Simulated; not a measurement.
# Charge state +1 of Ge_Li in LiF (Fm-3m)

Aim: the structure, spin and electronic states of Ge_Li in LiF (Fm-3m) with charge +1. The model is a cell of 54 host atoms with 1 Li taken out and 1 Ge put in.

Method: plane-wave PAW DFT, PBEsol; relaxation and single points of a defect supercell at fixed charge in a uniform background.

## 1. Starting point

The cell holds 54 atoms: 26 Li, 27 F and 1 Ge. Its edges and angles: a = 8.499 Å, b = 8.499 Å, c = 8.499 Å, α = 60.0°, β = 60.0°, γ = 60.0°. It derives from LiF (space group Fm-3m). Nearest the centre at fractional (0.667, 0.667, 0.333): Ge51 at 0.00 Å, F28 at 2.00 Å, F34 at 2.00 Å, F32 at 2.00 Å, F44 at 2.00 Å, F46 at 2.00 Å, F50 at 2.00 Å, Li13 at 2.83 Å. The cell carries charge +1.

Known beforehand: the electronic dielectric constant, 2.09, and the static one, 9.46, from a response run on this crystal (DFPT, PBEsol) at that run's own cell.

The cell's shortest repeat is 8.5 Å.

## 2. Relaxation, PBEsol

Random displacements of about 0.05 Å break the site symmetry at the start, so that the relaxation can reach a distorted minimum if there is one. Forces are taken at one point at (¼, ¼, ¼). The cell holds 1 electron fewer than the neutral one, with a uniform background that keeps it neutral on the whole.

qp1.relax/input.yaml reads:

```yaml
crystal:
  lattice:
    - [0.0, 6.00988155, 6.00988155]
    - [6.00988155, 0.0, 6.00988155]
    - [6.00988155, 6.00988155, 0.0]
  atoms:
    - { symbol: Li, position: [0.0, 0.0, 0.0] }
    - { symbol: F, position: [0.16666667, 0.16666667, 0.16666667] }
    - { symbol: Li, position: [0.0, 0.0, 0.33333333] }
    - { symbol: F, position: [0.16666667, 0.16666667, 0.5] }
    - { symbol: Li, position: [0.0, 0.0, 0.66666667] }
    - { symbol: F, position: [0.16666667, 0.16666667, 0.83333333] }
    - { symbol: Li, position: [0.0, 0.33333333, 0.0] }
    - { symbol: F, position: [0.16666667, 0.5, 0.16666667] }
    - { symbol: Li, position: [0.0, 0.33333333, 0.33333333] }
    - { symbol: F, position: [0.16666667, 0.5, 0.5] }
    - { symbol: Li, position: [0.0, 0.33333333, 0.66666667] }
    - { symbol: F, position: [0.16666667, 0.5, 0.83333333] }
    - { symbol: Li, position: [0.0, 0.66666667, 0.0] }
    - { symbol: F, position: [0.16666667, 0.83333333, 0.16666667] }
    - { symbol: Li, position: [0.0, 0.66666667, 0.33333333] }
    - { symbol: F, position: [0.16666667, 0.83333333, 0.5] }
    - { symbol: Li, position: [0.0, 0.66666667, 0.66666667] }
    - { symbol: F, position: [0.16666667, 0.83333333, 0.83333333] }
    - { symbol: Li, position: [0.33333333, 0.0, 0.0] }
    - { symbol: F, position: [0.5, 0.16666667, 0.16666667] }
    - { symbol: Li, position: [0.33333333, 0.0, 0.33333333] }
    - { symbol: F, position: [0.5, 0.16666667, 0.5] }
    - { symbol: Li, position: [0.33333333, 0.0, 0.66666667] }
    - { symbol: F, position: [0.5, 0.16666667, 0.83333333] }
    - { symbol: Li, position: [0.33333333, 0.33333333, 0.0] }
    - { symbol: F, position: [0.5, 0.5, 0.16666667] }
    - { symbol: Li, position: [0.33333333, 0.33333333, 0.33333333] }
    - { symbol: F, position: [0.5, 0.5, 0.5] }
    - { symbol: Li, position: [0.33333333, 0.33333333, 0.66666667] }
    - { symbol: F, position: [0.5, 0.5, 0.83333333] }
    - { symbol: Li, position: [0.33333333, 0.66666667, 0.0] }
    - { symbol: F, position: [0.5, 0.83333333, 0.16666667] }
    - { symbol: Li, position: [0.33333333, 0.66666667, 0.33333333] }
    - { symbol: F, position: [0.5, 0.83333333, 0.5] }
    - { symbol: Li, position: [0.33333333, 0.66666667, 0.66666667] }
    - { symbol: F, position: [0.5, 0.83333333, 0.83333333] }
    - { symbol: Li, position: [0.66666667, 0.0, 0.0] }
    - { symbol: F, position: [0.83333333, 0.16666667, 0.16666667] }
    - { symbol: Li, position: [0.66666667, 0.0, 0.33333333] }
    - { symbol: F, position: [0.83333333, 0.16666667, 0.5] }
    - { symbol: Li, position: [0.66666667, 0.0, 0.66666667] }
    - { symbol: F, position: [0.83333333, 0.16666667, 0.83333333] }
    - { symbol: Li, position: [0.66666667, 0.33333333, 0.0] }
    - { symbol: F, position: [0.83333333, 0.5, 0.16666667] }
    - { symbol: Li, position: [0.66666667, 0.33333333, 0.33333333] }
    - { symbol: F, position: [0.83333333, 0.5, 0.5] }
    - { symbol: Li, position: [0.66666667, 0.33333333, 0.66666667] }
    - { symbol: F, position: [0.83333333, 0.5, 0.83333333] }
    - { symbol: Li, position: [0.66666667, 0.66666667, 0.0] }
    - { symbol: F, position: [0.83333333, 0.83333333, 0.16666667] }
    - { symbol: Ge, position: [0.66666667, 0.66666667, 0.33333333] }
    - { symbol: F, position: [0.83333333, 0.83333333, 0.5] }
    - { symbol: Li, position: [0.66666667, 0.66666667, 0.66666667] }
    - { symbol: F, position: [0.83333333, 0.83333333, 0.83333333] }
  host:
    repeats: [3, 3, 3]
    atoms:
      - { symbol: Li, position: [0.0, 0.0, 0.0] }
      - { symbol: F, position: [0.5, 0.5, 0.5] }
total_charge: 1
basis:
  ecutwfc: 420
  xc_grid: 2
hamiltonian:
  xc: pbesol
  pseudopotentials: { kind: paw, paw: { folder: soft_1 }, xc_functional: pbe }
kpoints:
  mp_grid: { grid: [1, 1, 1], shift: [0.25, 0.25, 0.25] }
scf:
  occupations: { method: fixed }
  max_iter: 60
output:
  forces: true
  charged_corrections:
    epsilon: 2.09
    static_epsilon: 9.46
    defect_position: [0.666667, 0.666667, 0.333333]
relax:
  f_tol: 0.02
  max_steps: 80
  random_displacement: { amplitude: 0.05, seed: 9434 }
checkpoint:
  write: "../qp1.relax.run"
  compress: false
  write_wavefunctions: true
  write_every: 100000
```

Started as:

```sh
$ dft run input.yaml --threads 4 --pin off --max-ram 7536MiB --backend cpu --events-out ev --progress --plain --runs-dir out
```

Numbers of over 12 decimals in the logs are rounded to 6 here.

Output:

```text
[... repeated set-up lines and file paths are left out, and long positions are rounded to six places ...]
Engine: dft, aarch64-unknown-linux-gnu
Pseudopotentials: kind: paw
Pseudopotential: Li, paw, valence charge 3, recommended cutoff 420 eV (normal), soft_1/Li.paw
Pseudopotential: F, paw, valence charge 7, recommended cutoff 420 eV (normal), soft_1/F.paw
Pseudopotential: Ge, paw, valence charge 14, recommended cutoff 420 eV (normal), soft_1/Ge.paw
Functional definition: PBEsol
  exchange = pbesol_x
  correlation = pbesol_c
Crystal: 54 atoms, lattice volume = 434.138 Å³
Basis set: ecut = 420 eV, 8441 PW (Γ), exchange–correlation on 120×120×120 points (8 copies of the dense FFT grid, shifted against one another)
Bands: 194, of which v1, the nominal top of the filled ones, is band 140 counted from 1 (139 counted from 0)
Symmetry: 1 space group operations
k-points: 1
Non-local potential: Li, projectors of the file, l = 0: 3, l = 1: 2, l = 2: 1
Non-local potential: F, projectors of the file, l = 0: 2, l = 1: 2, l = 2: 1
Non-local potential: Ge, projectors of the file, l = 0: 2, l = 1: 2, l = 2: 3, l = 3: 1
PAW form: soft (Blöchl's): semilocal exchange-correlation on the pseudo side does not see the compensation charge
PAW frozen core: F, regenerated for the run's functional, and the local potential with it (the file was generated under x = pbe(κ = 0.804, μ = 0.219515), c = pbe(β = 0.066725))
PAW frozen core: Ge, regenerated for the run's functional, and the local potential with it (the file was generated under x = pbe(κ = 0.804, μ = 0.219515), c = pbe(β = 0.066725))
PAW one-centre angular grid: Li, 110 points (default); XC on 64 Gauss nodes
PAW one-centre angular grid: F, 110 points (default); XC on 64 Gauss nodes
PAW one-centre angular grid: Ge, 590 points (default); XC on 64 Gauss nodes
Initial density: superposition of atomic densities (chi_scale 0.1, normalization cell, long waves kept (reshape's long-wave potential 0.51 eV rms))
Initial wavefunctions: pseudopotential atomic-orbital guess
Functional: x = pbesol(κ = 0.804, μ = 0.123457), c = pbesol(β = 0.046)
SCF iter   1: F=—  HF=-31229.309077 eV  |F-HF|=—  |Δ(HF+E_count)|=         —  Δρ=8.21e-2  dr2=2.19e1  ethr=3.10e-3  ⟨swp⟩=4.0  Hψ=630  notcnv=0  defer=51
preconditioner: auto → Resta (q_TF=auto, 2.536 Å⁻¹)  ε∞=2.9  [insulator: Δε(μ)=4.120 eV  Ē_g=19.334 eV  n_scr=112 (ndim 8)  ℏωp=26.3 eV  f_vac=0.000  ε∞_Penn≈2.9]
SCF iter   2: F=—  HF=-31226.377966 eV  |F-HF|=—  |Δ(HF+E_count)|=    2.93e0  Δρ=4.03e-2  dr2=4.36e0  ethr=3.10e-3  ⟨swp⟩=3.0  Hψ=324  notcnv=0  defer=51
SCF iter   3: F=—  HF=-31226.328177 eV  |F-HF|=—  |Δ(HF+E_count)|=   4.98e-2  Δρ=1.57e-2  dr2=7.66e-1  ethr=1.56e-3  ⟨swp⟩=2.0  Hψ=320  notcnv=0  defer=50
SCF iter   4: F=—  HF=-31226.307407 eV  |F-HF|=—  |Δ(HF+E_count)|=   2.08e-2  Δρ=3.32e-3  dr2=2.90e-2  ethr=2.74e-4  ⟨swp⟩=3.0  Hψ=263  notcnv=0  defer=52
SCF iter   5: F=—  HF=-31226.336083 eV  |F-HF|=—  |Δ(HF+E_count)|=   2.87e-2  Δρ=2.31e-3  dr2=1.25e-2  ethr=1.03e-5  ⟨swp⟩=3.0  Hψ=262  notcnv=0  defer=52
SCF iter   6: F=—  HF=-31226.333134 eV  |F-HF|=—  |Δ(HF+E_count)|=   2.95e-3  Δρ=3.56e-4  dr2=3.35e-4  ethr=4.46e-6  ⟨swp⟩=2.0  Hψ=318  notcnv=0  defer=52
SCF iter   7: F=—  HF=-31226.333595 eV  |F-HF|=—  |Δ(HF+E_count)|=   4.61e-4  Δρ=1.33e-4  dr2=5.02e-5  ethr=1.20e-7  ⟨swp⟩=2.0  Hψ=258  notcnv=0  defer=51
SCF iter   8: F=—  HF=-31226.333641 eV  |F-HF|=—  |Δ(HF+E_count)|=   4.60e-5  Δρ=6.99e-5  dr2=1.25e-5  ethr=3.57e-9  ⟨swp⟩=4.0  Hψ=534  notcnv=0
SCF iter   9: F=-31226.333641 eV  HF=-31226.333641 eV  |F-HF|=2.01e-8  |Δ(HF+E_count)|=   5.48e-7  Δρ=1.20e-5  dr2=2.98e-7  ethr=3.57e-9  ⟨swp⟩=4.0  Hψ=453  notcnv=0
SCF 1 converged in 9 iterations: F = -31226.333641 eV  dr2 = 2.98e-7
  greatest PAW one-centre occupation: 1.000 electrons in one spin orbital (limit 2), on the Li atom at site 32 (counted from 0), in its partial waves of l = 0
relax step   1: F+E_penalty+E_count = -31226.33364105 eV  Δ(F+E_penalty+E_count) = +0.000e0 eV  max|allowed force component| = 2.589e0 eV/Å  Δτ_max = 0.0000 Å  (9 SCF iters, dr2 threshold 1.00e-5 eV, accepted)
[... the SCF cycles and remarks between the steps are left out from here to the last step ...]
relax step   2: F+E_penalty+E_count = -31227.61245854 eV  Δ(F+E_penalty+E_count) = -1.279e0 eV  max|allowed force component| = 1.006e0 eV/Å  Δτ_max = 0.1012 Å  (6 SCF iters, dr2 threshold 1.00e-4 eV, accepted)
relax step   3: F+E_penalty+E_count = -31228.06477154 eV  Δ(F+E_penalty+E_count) = -4.523e-1 eV  max|allowed force component| = 7.395e-2 eV/Å  Δτ_max = 0.1024 Å  (6 SCF iters, dr2 threshold 6.33e-5 eV, accepted)
SCF iter   1: F=—  HF=-31228.067838 eV  |F-HF|=—  |Δ(HF+E_count)|=         —  Δρ=1.69e-3  dr2=6.07e-3  ethr=1.06e-5  ⟨swp⟩=5.0  Hψ=387  notcnv=0  defer=51
SCF iter   2: F=—  HF=-31228.066525 eV  |F-HF|=—  |Δ(HF+E_count)|=   1.31e-3  Δρ=7.54e-4  dr2=1.04e-3  ethr=2.17e-6  ⟨swp⟩=2.0  Hψ=319  notcnv=0  defer=51
SCF iter   3: F=—  HF=-31228.066498 eV  |F-HF|=—  |Δ(HF+E_count)|=   2.79e-5  Δρ=1.74e-4  dr2=9.84e-5  ethr=3.73e-7  ⟨swp⟩=2.0  Hψ=261  notcnv=0  defer=50
SCF iter   4: F=—  HF=-31228.066977 eV  |F-HF|=—  |Δ(HF+E_count)|=   4.79e-4  Δρ=9.92e-5  dr2=2.62e-5  ethr=3.51e-8  ⟨swp⟩=2.0  Hψ=261  notcnv=0  defer=50
SCF iter   5: F=—  HF=-31228.066977 eV  |F-HF|=—  |Δ(HF+E_count)|=   3.48e-7  Δρ=3.50e-5  dr2=4.05e-6  ethr=9.36e-9  ⟨swp⟩=2.0  Hψ=254  notcnv=0  defer=50
SCF iter   6: F=—  HF=-31228.066977 eV  |F-HF|=—  |Δ(HF+E_count)|=   3.94e-8  Δρ=1.20e-5  dr2=4.67e-7  ethr=1.45e-9  ⟨swp⟩=2.0  Hψ=258  notcnv=0  defer=50
SCF iter   7: F=-31228.066977 eV  HF=-31228.066977 eV  |F-HF|=3.73e-9  |Δ(HF+E_count)|=   9.43e-8  Δρ=2.26e-6  dr2=2.03e-8  ethr=3.57e-11  ⟨swp⟩=4.0  Hψ=479  notcnv=0
SCF 4 converged in 7 iterations: F = -31228.066977 eV  dr2 = 2.03e-8
relax step   4: F+E_penalty+E_count = -31228.06697718 eV  Δ(F+E_penalty+E_count) = -2.206e-3 eV  max|allowed force component| = 1.403e-2 eV/Å  Δτ_max = 0.0099 Å  (7 SCF iters, accepted)
NSCF: frozen V_eff on 1 k-points
the band table was solved once a step of the walk had ended and its energy, with any forces and stress, was formed, with the checks that follow a solve (931 applications of the Hamiltonian). They found nothing against the state; [...]
SCF converged after 7 iterations
Free energy (F): -31228.066977 eV
Harris-Foulkes:  -31228.066977 eV  (|F-HF|=3.73e-9)
Internal energy: -31228.066977 eV  (E = F + TS)
E sigma→0 (E₀):  -31228.066977 eV
Fermi energy:    3.999165 eV
--- Per-component energies (eV) ---
  E_band       = -3144.244398
  E_kinetic    = 5895.265596
  E_local      = -19426.181293  (includes V_loc(G=0)·N_el)
  E_nonlocal   = 2070.601799
  E_hartree    = 7012.895049
  E_xc         = -2375.541724
  E_vxc        = -3041.636261  (∫ρ·V_xc dr)
  E_paw        = -7902.746041  (= ΣΔE_a)
  E_vpaw       = -2668.111391  (= ΣTr[D̂ρ^β])
  E_aug_tail   = 0.025801  (compensation charges beyond the density's cutoff)
  E_ewald      = -16504.450053
  E_core_change = 2.063890  (= ΣΔE_core)
  E_smearing   = -0.000000  (= −TS)
  E_closure    = 0.000000  (closes the sum)
  E_deformation_potential = 16.142077  (in the stress; not in F)
  Σ components = -31228.066977   (vs F -31228.066977, Δ=0.00e0)
--- Forces (eV/Å), atoms counted from 1 ---
  atom   1  Li    -0.00049752     0.00073786     0.00676983
  atom   2  F      0.00105654     0.00064985     0.00053139
  [... 25 atoms left out ...]
  atom  28  F     -0.00112395    -0.00032230     0.01166643
  [... 3 atoms left out ...]
  atom  32  F     -0.00063764     0.01137360    -0.00047855
  [... 1 atom left out ...]
  atom  34  F     -0.01097760     0.00000067     0.00042163
  atom  35  Li     0.00475293    -0.00003643    -0.00384090
  [... 8 atoms left out ...]
  atom  44  F      0.01402541    -0.00059410    -0.00060066
  [... 1 atom left out ...]
  atom  46  F     -0.00067838    -0.01213990    -0.00016168
  atom  47  Li     0.00108570     0.00325474    -0.00413187
  [... 2 atoms left out ...]
  atom  50  F      0.00002407    -0.00068000    -0.01117121
  atom  51  Ge    -0.00144407     0.00103557    -0.00087440
  [... 1 atom left out ...]
  atom  53  Li     0.00311751     0.00237865    -0.00062539
  [... 1 atom left out ...]
  max |Σ_I F_I| component: 9.00e-5 eV/Å
--- Charged-cell corrections in eV (Makov–Payne, q = +1.000 e, ε = 9.460) ---
  F (periodic)     = -31228.066977  (uncorrected; the corrections below are reported, never added to it)
  E_corr1          = +0.290309  (monopole, q²α_M/2εL)
  F Makov-Payne    = -31227.776668  (F + E_corr1; no measured alignment; for a localised charge, not one spread in a band: unchecked)
  no potential alignment in this run, which stands beside a crystal: run the host's input off dft write-host-input, and read the two finished runs by dft place-levels (neither reads a slab, a wire or a sheet, whose cell leaves a vacuum)
--- Band table (eV) ---
  k-point 0: bands = ["-38.6572", "-38.6420", "-38.6376", "-38.6374", [... 186 left out ...] "18.7507", "18.8713", "18.9061", "18.9182"]
--- Relaxed structure (4 steps of the walk, 4 accepted, 0 SCFs on fresh bases) ---
  F+E_penalty+E_count = -31228.06697718 eV   max|allowed force component| = 1.403e-2 eV/Å
  atoms:
    - { symbol: Li, position: [0.004434, 0.003759, -0.003759] }
    - { symbol: F, position: [0.166869, 0.166142, 0.166585] }
    [... 25 atoms left out ...]
    - { symbol: F, position: [0.488549, 0.487910, 0.512126] }
    [... 3 atoms left out ...]
    - { symbol: F, position: [0.488598, 0.844541, 0.155459] }
    [... 1 atom left out ...]
    - { symbol: F, position: [0.488672, 0.844462, 0.512023] }
    - { symbol: Li, position: [0.320772, 0.666138, 0.679914] }
    [... 8 atoms left out ...]
    - { symbol: F, position: [0.845299, 0.487814, 0.155382] }
    [... 1 atom left out ...]
    - { symbol: F, position: [0.845197, 0.487950, 0.512131] }
    - { symbol: Li, position: [0.666931, 0.320025, 0.679925] }
    [... 2 atoms left out ...]
    - { symbol: F, position: [0.845216, 0.844509, 0.155523] }
    - { symbol: Ge, position: [0.666904, 0.666217, 0.333758] }
    [... 1 atom left out ...]
    - { symbol: Li, position: [0.666974, 0.666223, 0.679904] }
    [... 1 atom left out ...]
```

Run time: 13 s. Hardware: 4 threads of Arm Neoverse V2, shared host; peak memory 0.85 GiB.

Relaxation path:

```csv
step,energy less that of the first step (eV),largest force component (eV/Å)
1,0.0000,2.5890
2,-1.2788,1.0062
3,-1.7311,0.0740
4,-1.7333,0.0140
```

The atoms that moved most (Å, from the sites as typed, ahead of the random displacement, the mean shift of all atoms taken out):

```csv
atom,dx,dy,dz,length
F44,-0.141,0.000,0.000,0.141
F46,0.001,0.140,0.000,0.140
F28,0.000,0.000,-0.140,0.140
F50,0.000,0.000,0.140,0.140
F32,0.000,-0.140,0.000,0.140
F34,0.139,0.000,0.000,0.139
Li53,0.077,0.077,0.001,0.109
Li21,0.077,-0.078,0.000,0.109
```

The largest force component ends at 0.0140 eV/Å, within the tolerance of 0.02 eV/Å. The energy fell by 1.73 eV, counted from the randomly displaced start.

Neighbours of Ge51 at the end:

```csv
atom,distance (Å)
F34,2.143
F50,2.143
F32,2.143
F28,2.143
F46,2.144
F44,2.144
Li45,2.942
Li15,2.942
Li37,2.942
Li33,2.942
Li35,2.942
Li49,2.942
Li9,2.942
Li39,2.942
Li13,2.942
Li21,2.942
```

(Part 1 of 2 ends here.)

[Logs are printed without paths, hosts, clocks, repeated set-up lines and the standing remarks that a program may print on its own settings, such as how far it seeks lower states.]

[Hosts, paths, dates, database ids (printed as entryN), source tags and the programs' standing remarks are cut or masked in the printed files.]

[A defect's name tells the site on which it was built; relaxed atoms can leave that site.]

[For some hosts the program warned that the k-mesh of the response run may be too coarse for force constants and the static dielectric constant; such warnings are not shown here.]
